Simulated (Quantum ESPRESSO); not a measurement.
# CaF2 (Fluorite): phonons by level of theory, part 2 of 2

Wanted: the same phonon run on CaF2 (Fluorite) at several levels.

Quantum ESPRESSO 7.5; DFT LDA, scalar-relativistic, plane waves, PseudoDojo norm-conserving pseudopotentials.

So far. Step 11 (Modes with the sum rule, PBE, PseudoDojo NC): With PBE and PseudoDojo NC the highest optical mode lies at 307 cm⁻¹, -9.7 % from the first level, in a cell 10.7 % larger. Step 14 (The LO-TO splitting (0 0 1)): The field moves one mode, from 229 to 450 cm⁻¹; the others stay.

## 17. Zone-centre response, PBEsol, PseudoDojo NC

It starts from a fresh copy of the ground state of step 16.

ph.in

```
phonons
 &inputph
    prefix='x',
    outdir='./tmp',
    fildyn='g.dyn',
    tr2_ph=1.0d-18,
    epsil=.true.,
 /
0.000000000000 0.000000000000 0.000000000000
```

On the command line:

```
$ OMP_NUM_THREADS=1 mpirun -n 4 ph.x -nk 4 -in ph.in > ph.out
```

The job ended after 2.4 min (4 MPI ranks of Arm Neoverse V1, shared host).

Read from the output:

- miss of the charge sum rule: 8.30e-4 e
- largest acoustic frequency at the zone centre before the sum rule: -14.13 cm⁻¹
- highest optical zone-centre mode (no LO-TO term): 319.7 cm⁻¹
- lowest optical zone-centre mode: 249.8 cm⁻¹
- mean high-frequency dielectric constant: 2.317
- largest Born charge in size (third of the trace): 2.376 e

Born charge (rows field, columns displacement), before the sum rule (e), principal values of the symmetric part by kind of site:

| atom | atoms with these values | low | middle | high | mean |
| --- | --- | --- | --- | --- | --- |
| Ca1 | 1 | 2.38 | 2.38 | 2.38 | 2.38 |
| F2 | 2 | -1.19 | -1.19 | -1.19 | -1.19 |

In full for Ca1:

```
2.38 0.00 0.00
0.00 2.38 0.00
0.00 0.00 2.38
```

The acoustic modes at Γ come out as far as 14.1 cm⁻¹ from zero, where they should vanish, a sizeable error of basis and grid or of the response kernel of this functional; the Born charges miss their sum rule by 8.3e-4 e, which is good.

## 18. Zone-centre analysis, PBEsol, PseudoDojo NC

dynmat.in

```
 &input
    fildyn='g.dyn',
    asr='simple',
    fileig='dynmat.eig',
    lperm=.true.,
 /
```

On the command line:

```
$ dynmat.x -in dynmat.in > dynmat.out
```

The job ended after 0.44 s (1 thread).

Read from the output:

| Quantity | Value |
| --- | --- |
| highest optical zone-centre mode (no LO-TO term) | 319.8 cm⁻¹ |
| lowest optical zone-centre mode | 250.2 cm⁻¹ |
| mean static dielectric constant | 8.048 |

Unit eigenvectors of the mass-weighted matrix after the sum rule; no LO-TO term. Modes at Γ, with each element's share of the kinetic energy:

| mode | frequency (cm⁻¹) | symmetry | Ca % | F % |
| --- | --- | --- | --- | --- |
| 1 | 0.0 | acoustic | 51 | 49 |
| 2 | 0.0 | acoustic | 51 | 49 |
| 3 | 0.0 | acoustic | 51 | 49 |
| 4 | 250.2 | T1u | 49 | 51 |
| 5 | 250.2 | T1u | 49 | 51 |
| 6 | 250.2 | T1u | 49 | 51 |
| 7 | 319.8 | T2g | 0 | 100 |
| 8 | 319.8 | T2g | 0 | 100 |
| 9 | 319.8 | T2g | 0 | 100 |

With PBEsol and PseudoDojo NC the highest optical mode lies at 320 cm⁻¹, -5.8 % from the first level, in a cell 5.4 % larger.

## 19. Check by a frozen phonon, PBEsol, PseudoDojo NC

frozen.in

```
 &control
    calculation='scf',
    prefix='x',
    outdir='./tmp',
    pseudo_dir='./pseudo',
    tprnfor=.true.,
 /
 &system
    ibrav=0,
    nat=3,
    ntyp=2,
    ecutwfc=84.0,
    occupations='fixed',
    nbnd=14,
 /
 &electrons
    conv_thr=1.0d-11,
    mixing_beta=0.7,
    electron_maxstep=100,
 /
ATOMIC_SPECIES
 Ca     40.0780  Ca.upf
 F      18.9984  F.upf
CELL_PARAMETERS angstrom
     0.000000000    2.707159159    2.707159159
     2.707159159    0.000000000    2.707159159
     2.707159159    2.707159159    0.000000000
ATOMIC_POSITIONS crystal
 Ca     0.000000000   0.000000000   0.000000000
 F      0.251079252   0.248920748   0.254461612
 F      0.748920748   0.751079252   0.745538388
K_POINTS automatic
 6 6 6 0 0 0
```

On the command line:

```
$ OMP_NUM_THREADS=1 mpirun -n 4 pw.x -nk 4 -in frozen.in > frozen.out
```

It took 35 s on 4 MPI ranks; 2.4 min of CPU time.

This step gave:

```yaml
gap_on_the_k_mesh: 7.293 eV
frequency_from_the_forces: 319.9 cm⁻¹
frequency_from_linear_response: 319.8 cm⁻¹
```

The forces give 319.9 cm⁻¹ against 319.8 cm⁻¹ from linear response after the sum rule.

## 20. Check by a frozen phonon, PBEsol, PseudoDojo NC

frozen.in, as its differences from that of step 19:

```diff
@@ -28,5 +28,5 @@
 ATOMIC_POSITIONS crystal
- Ca     0.000000000   0.000000000   0.000000000
- F      0.251079252   0.248920748   0.254461612
- F      0.748920748   0.751079252   0.745538388
+ Ca     0.002516386  -0.002516386   0.002736447
+ F      0.247345596   0.252654404   0.247113541
+ F      0.747345596   0.752654404   0.747113541
 K_POINTS automatic
```

Wall time 23 s (4 MPI ranks); 92 s of CPU time.

This step gave:

| Quantity | Value |
| --- | --- |
| gap on the k-mesh | 7.295 eV |
| frequency from the forces | 250.2 cm⁻¹ |
| frequency from linear response | 250.2 cm⁻¹ |

The forces give 250.2 cm⁻¹ against 250.2 cm⁻¹ from linear response after the sum rule and 249.8 cm⁻¹ before it.

## 21. Modes along a direction of q (0 0 1)

dynmat.in

```
 &input
    fildyn='g.dyn',
    asr='simple',
    fileig='dynmat.eig',
    q(1)=0.0,
    q(2)=0.0,
    q(3)=1.0,
 /
```

On the command line:

```
$ dynmat.x -in dynmat.in > dynmat.out
```

It took 0.44 s on 1 thread.

This step gave:

```yaml
highest_mode_moved_by_the_lo_to_term: 466.3 cm⁻¹
```

Zone-centre frequencies as printed; negative means imaginary. Modes:

| mode | frequency (cm⁻¹) |
| --- | --- |
| 1 | 0 |
| 2 | 0 |
| 3 | 0 |
| 4 | 250.2 |
| 5 | 250.2 |
| 6 | 319.8 |
| 7 | 319.8 |
| 8 | 319.8 |
| 9 | 466.3 |

The field moves one mode, from 250 to 466 cm⁻¹; the others stay.

## 22. All levels side by side

Simple sum rule. Levels:

| functional | potentials | ecutwfc (Ry) | k mesh | volume (Å³/atom) | pressure (GPa) | gap (eV) | optical mode 1 (cm⁻¹) | optical mode 2 (cm⁻¹) | optical mode 3 (cm⁻¹) | optical mode 4 (cm⁻¹) | optical mode 5 (cm⁻¹) | optical mode 6 (cm⁻¹) | mean ε∞ | CPU time (s) |
| --- | --- | --- | --- | --- | --- | --- | --- | --- | --- | --- | --- | --- | --- | --- |
| LDA | PseudoDojo norm-conserving | 84 | 6x6x6 | 12.55 | -0.01 | 7.427 | 278.8 | 278.8 | 278.8 | 339.6 | 339.6 | 339.6 | 2.364 | 585.1 |
| PBE | PseudoDojo norm-conserving | 84 | 6x6x6 | 13.89 | 0 | 7.195 | 229.3 | 229.3 | 229.3 | 306.5 | 306.5 | 306.5 | 2.257 | 618 |
| PBEsol | PseudoDojo norm-conserving | 84 | 6x6x6 | 13.23 | 0 | 7.297 | 250.2 | 250.2 | 250.2 | 319.8 | 319.8 | 319.8 | 2.317 | 609.7 |

## 23. Outcome

```yaml
space_group_after_relaxation: Fm-3m
volume_per_atom: 12.6 Å³
gap_on_the_k_mesh: 7.43 eV
highest_optical_zone_centre_mode_no_lo_to_term: 339.6 cm⁻¹
lowest_optical_zone_centre_mode: 278.8 cm⁻¹
highest_mode_moved_by_the_lo_to_term: 488.4 cm⁻¹
mean_high_frequency_dielectric_constant: 2.36
largest_born_charge_in_size_third_of_the_trace: 2.38 e
mean_static_dielectric_constant: 7.25
imaginary_optical_modes_at_the_zone_centre_first_level_no_q_mesh_in_this_session: none
highest_listed_optical_mode_lda_with_pseudodojo_nc: 339.6 cm⁻¹
highest_listed_optical_mode_pbe_with_pseudodojo_nc: 306.5 cm⁻¹
highest_listed_optical_mode_pbesol_with_pseudodojo_nc: 319.8 cm⁻¹
```

What this shows: Counted from their means, the levels span 10.2 % in volume and 10.3 % in the highest listed mode. Levels with a larger cell give a softer mode. At the LDA level the optical modes of CaF2 (Fluorite) at the zone centre (no LO-TO term) run from 279 to 340 cm⁻¹. Along the directions run, the highest mode that the macroscopic field moves lies at 488 cm⁻¹. Lattice motion raises the mean dielectric constant from 2.364 to 7.253. The Born charge of Ca is 2.382 e against a formal charge of +2, somewhat above it. Of the 6 optical modes, 3 are infrared active alone and 3 are Raman active alone; inversion symmetry keeps the two sets apart. These are harmonic frequencies at zero temperature: anharmonic shifts and linewidths and thermal expansion are left out.

Computed beside measured:

```
                                       quantity  measured  LDA PseudoDojo norm-conserving, Quantum ESPRESSO  PBE PseudoDojo norm-conserving, Quantum ESPRESSO  PBEsol PseudoDojo norm-conserving, Quantum ESPRESSO
static dielectric constant (mean of the tensor)     6.505                                    7.25 (+11.5 %)                                    8.69 (+33.6 %)                                       8.05 (+23.7 %)
```

Measured values from arxiv:1209.0110 (2012).

Verdict: The static dielectric constant is off by +11.5 % at LDA PseudoDojo norm-conserving, Quantum ESPRESSO: fair agreement. The grades are ours: good and fair within 10 and 25 % for the static dielectric constant. For static dielectric constant the calculation has a static lattice, without zero-point motion or thermal expansion (measured at up to 81 K).

[Host names and launcher messages were left out of these logs when they were recorded.]

[Logs are printed without paths, hosts, clocks, repeated set-up lines and the standing remarks that a program may print on its own settings, such as how far it seeks lower states.]

[Hosts, paths, dates, database ids (printed as entryN), source tags and the programs' standing remarks are cut or masked in the printed files.]
